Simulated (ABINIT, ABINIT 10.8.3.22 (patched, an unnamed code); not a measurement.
# MgO (Fm-3m): G0W0 on several meshes in ABINIT

Wanted: mesh dependence and cost of G0W0 for MgO (Fm-3m).

Program: ABINIT 10.8.3.22 (patched build). Level of theory: PBE and many-body steps on it, plane waves. Results are calculated unless marked as measured.

Report form: the programs' logs are mostly left out.

### 1. Starting point

Symmetry: Fm-3m, No. 225, cubic system. Conventional cell: a = 4.194 Å, b = 4.194 Å, c = 4.194 Å, α = 90.00°, β = 90.00°, γ = 90.00°. Nearest to Mg lie 6 O at 2.10 Å. Nearest to O lie 6 Mg at 2.10 Å. Farther neighbours and most contacts between anions are not listed.

The cell and positions are those that the Materials Project relaxed with its own functionals (PBE, PBE+U or r2SCAN), kept fixed.

### 2. Empty states on the mesh, 4×4×4 mesh, 69 bands

This step: ABINIT 10.8.3.22 (patched build); DFT, PBE, plane waves, norm-conserving pseudopotentials.

The sums over transitions need many empty states on a uniform mesh; this step solves for them.

File run.abi:

```
acell 3*1.0 Angstrom
rprim 
  -0.000000000000 2.097001392700 2.097001392700
  2.097001392700 -0.000000000000 2.097001392700
  2.097001392700 2.097001392700 -0.000000000000
ntypat 2
znucl 12 8
natom 2
typat 1 2
xred 
  0.000000000000 0.000000000000 0.000000000000
  0.500000000000 0.500000000000 0.500000000000
pp_dirpath "pseudos"
pseudos "Mg.upf, O.upf"
ecut 38
ngkpt 4 4 4
nshiftk 1
shiftk 0 0 0
kptopt 1
chksymbreak 0
iscf -2
irdden 1
istwfk *1
nband 69
nbdbuf 6
tolwfr 1e-09
nstep 60
prtvol 0
indata_prefix "in"
outdata_prefix "out"
tmpdata_prefix "tmp"
```

Command:

```console
> abinit run.abi > log
```

Wall time 13 s (1 MPI rank of Arm Neoverse V1, shared host); peak memory 0.07 GiB.

Numbers from this step:

```yaml
gap: 4.895 eV
k_of_the_valence_top: 0, 0, 0
k_of_the_conduction_bottom: 0, 0, 0
least_direct_gap: 4.895 eV
k_points_computed: 8
lowest_point_of_the_top_converged_band_above_the_valence_top: 106.6488 eV
```

On this mesh the gap is 4.895 eV.

The density comes from a self-consistent run that is not shown.

### 3. Screening, 4×4×4 mesh, 30 bands, screening to 141.5 eV

The RPA dielectric matrix is built and inverted for each q.

This step: RPA screening on PBE, plane waves, norm-conserving pseudopotentials.

Changes to run.abi since step 2:

```diff
@@ -20,10 +20,11 @@
 chksymbreak 0
-iscf -2
-irdden 1
 istwfk *1
-nband 69
-nbdbuf 6
-tolwfr 1e-09
-nstep 60
-prtvol 0
+occopt 1
+irdwfk 1
+optdriver 3
+nband 30
+ecuteps 5.2
+inclvkb 2
+awtr 1
+symchi 1
 indata_prefix "in"
```

Command:

```console
> abinit run.abi > log
```

The job ended after 7 s (1 MPI rank; peak memory 0.12 GiB).

This step gave:

| Item | Value |
| --- | --- |
| ε∞ with local fields, on this mesh, along the program's q direction | 3.184 |
| the same without local fields | 3.388 |
| plasma frequency | 34.59 eV |
| plane waves in the screening matrix | 65 |

Local fields lower ε∞ by 6 %. On a Γ-centred mesh this coarse the value itself is usually too large, while a short band sum pulls it down.

### 4. 4×4×4

The self-energy is evaluated for the states that the input lists, and the levels follow from it, in one-shot runs by the linearised quasiparticle equation.

This step: G0W0 on PBE, plane waves, norm-conserving pseudopotentials.

Changes to run.abi since step 3:

```diff
@@ -23,8 +23,15 @@
 irdwfk 1
-optdriver 3
+optdriver 4
 nband 30
+gwcalctyp 0
+ecutsigx 38
+symsigma 1
+nkptgw 1
+kptgw 
+  0.0000000000 0.0000000000 0.0000000000
+bdgw 
+  6 12
 ecuteps 5.2
-inclvkb 2
-awtr 1
-symchi 1
+irdscr 1
+ppmodel 1
 indata_prefix "in"
```

Command:

```console
> abinit run.abi > log
```

It took 2.4 s on 1 MPI rank; peak memory 0.12 GiB.

This step gave:

* G0W0 gap on the points computed: 7.003 eV
* starting gap on the mesh: 4.895 eV
* k of the valence top: 0, 0, 0
* k of the conduction bottom: 0, 0, 0
* Z at the valence top: 0.81
* Z at the conduction bottom: 0.856
* least direct G0W0 gap on the computed points: 7.003 eV

The gap on the mesh goes from 4.89 eV to 7.00 eV, a correction of +2.11 eV.

### 5. Empty states on the mesh, 6×6×6 mesh, 34 bands

This step: DFT, PBE, plane waves, norm-conserving pseudopotentials.

Changes to run.abi since step 4:

```diff
@@ -15,3 +15,3 @@
 ecut 38
-ngkpt 4 4 4
+ngkpt 6 6 6
 nshiftk 1
@@ -20,18 +20,10 @@
 chksymbreak 0
+iscf -2
+irdden 1
 istwfk *1
-occopt 1
-irdwfk 1
-optdriver 4
-nband 30
-gwcalctyp 0
-ecutsigx 38
-symsigma 1
-nkptgw 1
-kptgw 
-  0.0000000000 0.0000000000 0.0000000000
-bdgw 
-  6 12
-ecuteps 5.2
-irdscr 1
-ppmodel 1
+nband 34
+nbdbuf 4
+tolwfr 1e-09
+nstep 60
+prtvol 0
 indata_prefix "in"
```

Command:

```console
> abinit run.abi > log
```

Wall time 10 s (1 MPI rank); peak memory 0.07 GiB.

This step gave:

- gap: 4.895 eV
- k of the valence top: 0, 0, 0
- k of the conduction bottom: 0, 0, 0
- least direct gap: 4.895 eV
- k points computed: 16
- lowest point of the top converged band, above the valence top: 55.8282 eV

On this mesh the gap is 4.895 eV.

### 6. Screening, 6×6×6 mesh, 30 bands, screening to 141.5 eV

This step: RPA screening on PBE, plane waves, norm-conserving pseudopotentials.

Changes to run.abi since step 5:

```diff
@@ -20,10 +20,11 @@
 chksymbreak 0
-iscf -2
-irdden 1
 istwfk *1
-nband 34
-nbdbuf 4
-tolwfr 1e-09
-nstep 60
-prtvol 0
+occopt 1
+irdwfk 1
+optdriver 3
+nband 30
+ecuteps 5.2
+inclvkb 2
+awtr 1
+symchi 1
 indata_prefix "in"
```

Command:

```console
> abinit run.abi > log
```

The job ended after 58 s (1 MPI rank; peak memory 0.18 GiB).

This step gave:

| Item | Value |
| --- | --- |
| ε∞ with local fields, on this mesh, along the program's q direction | 3.016 |
| the same without local fields | 3.214 |
| plasma frequency | 34.59 eV |
| plane waves in the screening matrix | 65 |

### 7. 6×6×6

This step: G0W0 on PBE, plane waves, norm-conserving pseudopotentials.

Changes to run.abi since step 6:

```diff
@@ -23,8 +23,15 @@
 irdwfk 1
-optdriver 3
+optdriver 4
 nband 30
+gwcalctyp 0
+ecutsigx 38
+symsigma 1
+nkptgw 1
+kptgw 
+  0.0000000000 0.0000000000 0.0000000000
+bdgw 
+  6 12
 ecuteps 5.2
-inclvkb 2
-awtr 1
-symchi 1
+irdscr 1
+ppmodel 1
 indata_prefix "in"
```

Command:

```console
> abinit run.abi > log
```

Run time: 3.8 s. Hardware: 1 MPI rank; peak memory 0.18 GiB.

This step gave:

```
G0W0 gap on the points computed              : 7.016 eV
starting gap on the mesh                     : 4.895 eV
k of the valence top                         : 0, 0, 0
k of the conduction bottom                   : 0, 0, 0
Z at the valence top                         : 0.811
Z at the conduction bottom                   : 0.858
least direct G0W0 gap on the computed points : 7.016 eV
```

Against G0W0 in ABINIT (4×4×4 mesh, 30 bands, screening to 141.5 eV, Godby-Needs plasmon pole), the gap moves by +0.013 eV.

### 8. Side by side

Times are wall times on 1 MPI rank of Arm Neoverse V1, shared host, good to a factor of about two. A run's time includes the screening step that it read.

| run | mesh | bands | screening cutoff (eV) | DFT gap (eV) | gap on the mesh (eV) | direct (eV) | ε∞ used | time |
| --- | --- | --- | --- | --- | --- | --- | --- | --- |
| 4×4×4 | 4×4×4 | 30 | 141.5 | 4.895 | 7.003 | 7.003 | 3.18 | 9.4 s |
| 6×6×6 | 6×6×6 | 30 | 141.5 | 4.895 | 7.016 | 7.016 | 3.02 | 62 s |

### 9. Outcome

```yaml
4x4x4: 7.003 eV
6x6x6: 7.016 eV
known_limits: not at the basis limit; coarse k mesh
```

In words: 6×6×6: +0.013 eV against 4×4×4. Bands and cutoff are finite, so the gap is not at the basis limit. The miss can reach some tenths of an eV and take either sign; the mesh is an error of its own. In the G0W0 runs levels were corrected at 1 k point alone, so a gap called «on the mesh» is the least over those, and an edge elsewhere would be missed. The 4×4×4 mesh is coarse for this cell, which bears on the long-range parts of exchange and screening.

[Paths, hosts, dates, memory and timing lines, banners, echoed tables and standing remarks are left out of the program output.]

[Logs are printed without paths, hosts, clocks, repeated set-up lines and the standing remarks that a program may print on its own settings, such as how far it seeks lower states.]

[Runs of the session that timed out or met a known fault of the program may be left out.]

[Hosts, paths, dates, database ids (printed as entryN), source tags and the programs' standing remarks are cut or masked in the printed files.]

[G0W0 gaps are taken among the corrected bands and points alone; a level outside them can change the order at an edge.]

[Where the unnamed code stands beside ABINIT at settings called matched, ABINIT's density can come from a denser mesh and the files from another edition; pairs whose starting gaps differed by over 0.03 eV were left out, so agreement reads better than it is.]
